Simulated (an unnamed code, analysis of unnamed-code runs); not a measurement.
# Migration in AlGaN2 (P3m1): H turning about N, charge +1, part 2 of 2

How high is the barrier when H changes place in AlGaN2 (P3m1)? The case: H turning about N, charge +1, in a cell of 72 host atoms with 1 H put in.

unnamed code; plane-wave PAW DFT, PBEsol; relaxation of all atoms of a defect supercell at fixed charge in a uniform background.

So far: Set-up; Relaxation of the start point, charge +1.

**3. Relaxation of the end point, charge +1**

The end point is relaxed in the same cell and settings, so that the two energies compare. Atoms more than 3.2 Å from the middle of the hop start where the first relaxation left them, the nearer ones on or close to their ideal places, with small random displacements.

qp1.end/input.yaml

```yaml
crystal:
  lattice:
    - [9.44005648, 0.0, 0.0]
    - [-4.72002824, 8.17532872, 0.0]
    - [0.0, 0.0, 10.19263602]
  atoms:
    - { symbol: Al, position: [-0.00013434, 5.933e-05, 0.49924637] }
    - { symbol: Ga, position: [0.22204968, 0.11086984, 0.24819486] }
    - { symbol: "N", position: [0.22255734, 0.11119168, 0.05616041] }
    - { symbol: "N", position: [-0.00024571, 0.00010504, 0.31349401] }
    - { symbol: Al, position: [-0.00021933, 0.00012126, 1.00038772] }
    - { symbol: Ga, position: [0.22062647, 0.10884142, 0.74925343] }
    - { symbol: "N", position: [0.22222222, 0.11111111, 0.55627952] }
    - { symbol: "N", position: [-0.00051906, 0.00038417, 0.81413868] }
    - { symbol: Al, position: [-0.00026568, 0.33302893, 0.49923207] }
    - { symbol: Ga, position: [0.22205657, 0.44488229, 0.24821064] }
    - { symbol: "N", position: [0.22254048, 0.44397941, 0.05618007] }
    - { symbol: "N", position: [-0.00019688, 0.33349547, 0.3134288] }
    - { symbol: Al, position: [-0.00024422, 0.33290592, 1.00030287] }
    - { symbol: Ga, position: [0.22062774, 0.44554957, 0.7491995] }
    - { symbol: "N", position: [0.2210504, 0.44486726, 0.55719031] }
    - { symbol: "N", position: [-0.00058776, 0.33310636, 0.81402944] }
    - { symbol: Al, position: [0.00111186, 0.66704635, 0.49894617] }
    - { symbol: Ga, position: [0.22200367, 0.77784437, 0.2482883] }
    - { symbol: "N", position: [0.22242326, 0.77749868, 0.05650399] }
    - { symbol: "N", position: [-0.00032079, 0.66672173, 0.31326542] }
    - { symbol: Al, position: [0.00033489, 0.66673732, 1.000047] }
    - { symbol: Ga, position: [0.22201089, 0.77785425, 0.74865756] }
    - { symbol: "N", position: [0.22248296, 0.77743901, 0.55653896] }
    - { symbol: "N", position: [-3.17e-05, 0.6669393, 0.81371373] }
    - { symbol: Al, position: [0.33284208, -0.00121722, 0.49894414] }
    - { symbol: Ga, position: [0.55494745, 0.11086578, 0.24808969] }
    - { symbol: "N", position: [0.55587176, 0.11124395, 0.05606819] }
    - { symbol: "N", position: [0.33312673, 0.00017259, 0.31325923] }
    - { symbol: Al, position: [0.33315707, -0.0004328, 1.00004223] }
    - { symbol: Ga, position: [0.5542143, 0.10912022, 0.74906098] }
    - { symbol: "N", position: [0.55555556, 0.11111111, 0.55627952] }
    - { symbol: "N", position: [0.33293296, -9.429e-05, 0.81370722] }
    - { symbol: Al, position: [0.33333333, 0.33333333, 0.49976451] }
    - { symbol: Ga, position: [0.55555556, 0.44444444, 0.24860215] }
    - { symbol: "N", position: [0.55566298, 0.4442583, 0.05183163] }
    - { symbol: "N", position: [0.33333333, 0.33333333, 0.31355382] }
    - { symbol: Al, position: [0.33118314, 0.33216972, 0.9987258] }
    - { symbol: Ga, position: [0.55555556, 0.44444444, 0.74860215] }
    - { symbol: "N", position: [0.55555556, 0.44444444, 0.55627952] }
    - { symbol: "N", position: [0.33221537, 0.33298416, 0.81082948] }
    - { symbol: Al, position: [0.33290355, 0.66700236, 0.49899918] }
    - { symbol: Ga, position: [0.55498107, 0.77779535, 0.24821822] }
    - { symbol: "N", position: [0.55594889, 0.77738183, 0.0561872] }
    - { symbol: "N", position: [0.33317984, 0.6666936, 0.31330599] }
    - { symbol: Al, position: [0.33319237, 0.66671118, 1.00010029] }
    - { symbol: Ga, position: [0.55431404, 0.77925355, 0.74921104] }
    - { symbol: "N", position: [0.5550673, 0.77889427, 0.55719452] }
    - { symbol: "N", position: [0.33301798, 0.66684665, 0.81375761] }
    - { symbol: Al, position: [0.6668782, 0.00019056, 0.4992325] }
    - { symbol: Ga, position: [0.88861584, 0.11124839, 0.24832393] }
    - { symbol: "N", position: [0.88903842, 0.11088622, 0.05666676] }
    - { symbol: "N", position: [0.66637266, 8.755e-05, 0.31342868] }
    - { symbol: Al, position: [0.66699821, 0.00014917, 1.00030538] }
    - { symbol: Ga, position: [0.88858421, 0.11127919, 0.74879404] }
    - { symbol: "N", position: [0.88906828, 0.11085739, 0.55638349] }
    - { symbol: "N", position: [0.66676568, 0.00048476, 0.81403293] }
    - { symbol: Al, position: [0.66666667, 0.33333333, 0.49976451] }
    - { symbol: Ga, position: [0.88896957, 0.44488985, 0.24810273] }
    - { symbol: "N", position: [0.88866935, 0.44403755, 0.05607946] }
    - { symbol: "N", position: [0.66666667, 0.33333333, 0.31355382] }
    - { symbol: Al, position: [0.66763104, 0.3322787, 0.99861371] }
    - { symbol: Ga, position: [0.89076404, 0.44565146, 0.74905684] }
    - { symbol: "N", position: [0.8909704, 0.4449958, 0.55704002] }
    - { symbol: "N", position: [0.66655331, 0.33335185, 0.8106528] }
    - { symbol: Al, position: [0.66666667, 0.66666667, 0.49976451] }
    - { symbol: Ga, position: [0.88899152, 0.77780072, 0.24820037] }
    - { symbol: "N", position: [0.88873398, 0.77736131, 0.05616723] }
    - { symbol: "N", position: [0.66666667, 0.66666667, 0.31355382] }
    - { symbol: Al, position: [0.66773624, 0.66871846, 0.99873448] }
    - { symbol: Ga, position: [0.89102824, 0.77923729, 0.74926335] }
    - { symbol: "N", position: [0.89148327, 0.77899197, 0.55718631] }
    - { symbol: "N", position: [0.66687923, 0.66766711, 0.81084613] }
    - { symbol: H, position: [0.480798, 0.407066, 0.47455] }
total_charge: 1
basis:
  ecutwfc: 420
  xc_grid: 2
hamiltonian:
  xc: pbesol
kpoints:
  mp_grid: { grid: [1, 1, 1], shift: [0.25, 0.25, 0.25] }
scf:
  occupations: { method: fixed }
  max_iter: 100
output:
  forces: true
relax:
  f_tol: 0.02
  max_steps: 70
  random_displacement: { amplitude: 0.01, seed: 7385 }
```

Launch:

```bash
> dft run input.yaml --threads 8 --pin off --max-ram 26378MiB --backend cpu --events-out ev --progress --plain --runs-dir out
```

Numbers of over 12 decimals in the logs are rounded to 6 here.

What it wrote:

```text
[...]
Crystal: 73 atoms, lattice volume = 786.622 Å³
Basis set: ecut = 420 eV, 15335 PW (Γ), exchange–correlation on 128×128×144 points (8 copies of the dense FFT grid, shifted against one another)
Bands: 307, of which v1, the nominal top of the filled ones, is band 234 counted from 1 (233 counted from 0)
Symmetry: 1 space group operations
k-points: 1
[...]
SCF iter   1: F=—  HF=-90541.112351 eV  |F-HF|=—  |Δ(HF+E_count)|=         —  Δρ=1.32e-2  dr2=1.90e0  ethr=1.77e-3  ⟨swp⟩=5.0  Hψ=1013  notcnv=0  defer=71
[...]
SCF iter   8: F=-90540.505756 eV  HF=-90540.505756 eV  |F-HF|=2.46e-7  |Δ(HF+E_count)|=   2.12e-7  Δρ=1.01e-5  dr2=9.72e-7  ethr=2.14e-9  ⟨swp⟩=3.0  Hψ=776  notcnv=0
SCF 1 converged in 8 iterations: F = -90540.505756 eV  dr2 = 9.72e-7
[...]
max |Σ_I F_I| component: 3.48e-4 eV/Å
--- Relaxed structure (11 steps of the walk, 9 accepted, 0 SCFs on fresh bases) ---
  F+E_penalty+E_count = -90543.60489995 eV   max|allowed force component| = 6.584e-3 eV/Å
  atoms:
    - { symbol: Al, position: [-0.000933, -0.000417, 0.499685] }
    - { symbol: Ga, position: [0.221254, 0.110404, 0.248643] }
    [... 30 atoms left out ...]
    - { symbol: Al, position: [0.317587, 0.324974, 0.501254] }
    - { symbol: Ga, position: [0.554633, 0.443955, 0.241293] }
    [... 1 atom left out ...]
    - { symbol: N, position: [0.334011, 0.333789, 0.315111] }
    [... 1 atom left out ...]
    - { symbol: Ga, position: [0.554267, 0.444324, 0.759399] }
    - { symbol: N, position: [0.555084, 0.443598, 0.549366] }
    [... 17 atoms left out ...]
    - { symbol: Al, position: [0.672745, 0.325887, 0.500773] }
    [... 2 atoms left out ...]
    - { symbol: N, position: [0.664873, 0.333688, 0.314715] }
    [... 4 atoms left out ...]
    - { symbol: Al, position: [0.673696, 0.681090, 0.501271] }
    [... 2 atoms left out ...]
    - { symbol: N, position: [0.664824, 0.664586, 0.315126] }
    [... 4 atoms left out ...]
    - { symbol: H, position: [0.552972, 0.445909, 0.446275] }
[key lines of the parts left out:]
SCF converged after 5 iterations
Free energy (F): -90543.604900 eV
Fermi energy:    8.175737 eV
```

Run time: 62 s. Hardware: 8 threads of Arm Neoverse V1, shared host; peak memory 1.5 GiB.

The steps of the relaxation:

| step | energy less that of the first step (eV) | largest force component (eV/Å) |
| --- | --- | --- |
| 1 | 0.0000 | 11.8038 |
| 2 | -1.8458 | 5.9307 |
| 3 | -2.6741 | 1.4437 |
| 4 | -2.9807 | 0.5952 |
| 5 | -3.0823 | 0.2332 |
| 6 | -3.0948 | 0.2744 |
| 7 | -3.0989 | 0.0299 |
| 8 | -3.0988 | 0.0283 |
| 9 | -3.0989 | 0.0295 |
| 10 | -3.0988 | 0.0286 |
| 11 | -3.0991 | 0.0066 |

Relaxation steps 8, 10 were tried and not accepted.

The atoms that moved most (Å, from the sites as typed, ahead of the random displacement):

| atom | dx | dy | dz | length |
| --- | --- | --- | --- | --- |
| H73 | 0.496 | 0.318 | -0.289 | 0.656 |
| Al33 | -0.111 | -0.068 | 0.014 | 0.131 |
| Al65 | -0.003 | 0.118 | 0.014 | 0.119 |
| Ga38 | -0.013 | -0.001 | 0.109 | 0.110 |
| Al57 | 0.091 | -0.061 | 0.009 | 0.110 |
| Ga34 | -0.008 | -0.004 | -0.075 | 0.076 |
| N39 | -0.002 | -0.007 | -0.071 | 0.072 |
| N7 | -0.006 | -0.025 | 0.013 | 0.029 |

Neighbours of H73 at the end:

| atom | distance (Å) |
| --- | --- |
| N39 | 1.051 |
| Al65 | 2.003 |
| Al33 | 2.005 |
| Al57 | 2.038 |
| Ga34 | 2.090 |
| N68 | 2.232 |
| N36 | 2.234 |
| N60 | 2.271 |

Read from the output:

```yaml
free_energy: -90543.6049 eV
r_m_s_move_of_the_farther_half_of_the_atoms: 0.008179 Å
largest_move_from_the_ideal_geometry_of_this_structure_a_common_shift_of_the_far_atoms_taken_out: 0.6648 Å
```

The relaxation gained 3.099 eV and ended with a largest force component of 0.0066 eV/Å. The end lies within 1 meV of the start.

**4. No path, charge +1**

Analysis of the runs above: comparison of two relaxed ends, PBEsol.

It gives:

```yaml
outcome: both ends relax to one structure
largest_difference: 0.001285 Å
energy_difference: -7.64e-6 eV
```

**5. Results**

```
outcome : both ends relax to one structure
```

**Reading.** Start and end relaxed into one structure, so no band was run. The largest move in the relaxations was 0.7 Å. This doesn't show that a second stable place is lacking: the end was set up from the relaxed start, and an atom can slide across on the way. Keep in mind: one k-point off the zone centre stands for the whole zone.

[Logs are printed without paths, hosts, clocks, repeated set-up lines and the standing remarks that a program may print on its own settings, such as how far it seeks lower states.]

[Hosts, paths, dates, database ids (printed as entryN), source tags and the programs' standing remarks are cut or masked in the printed files.]
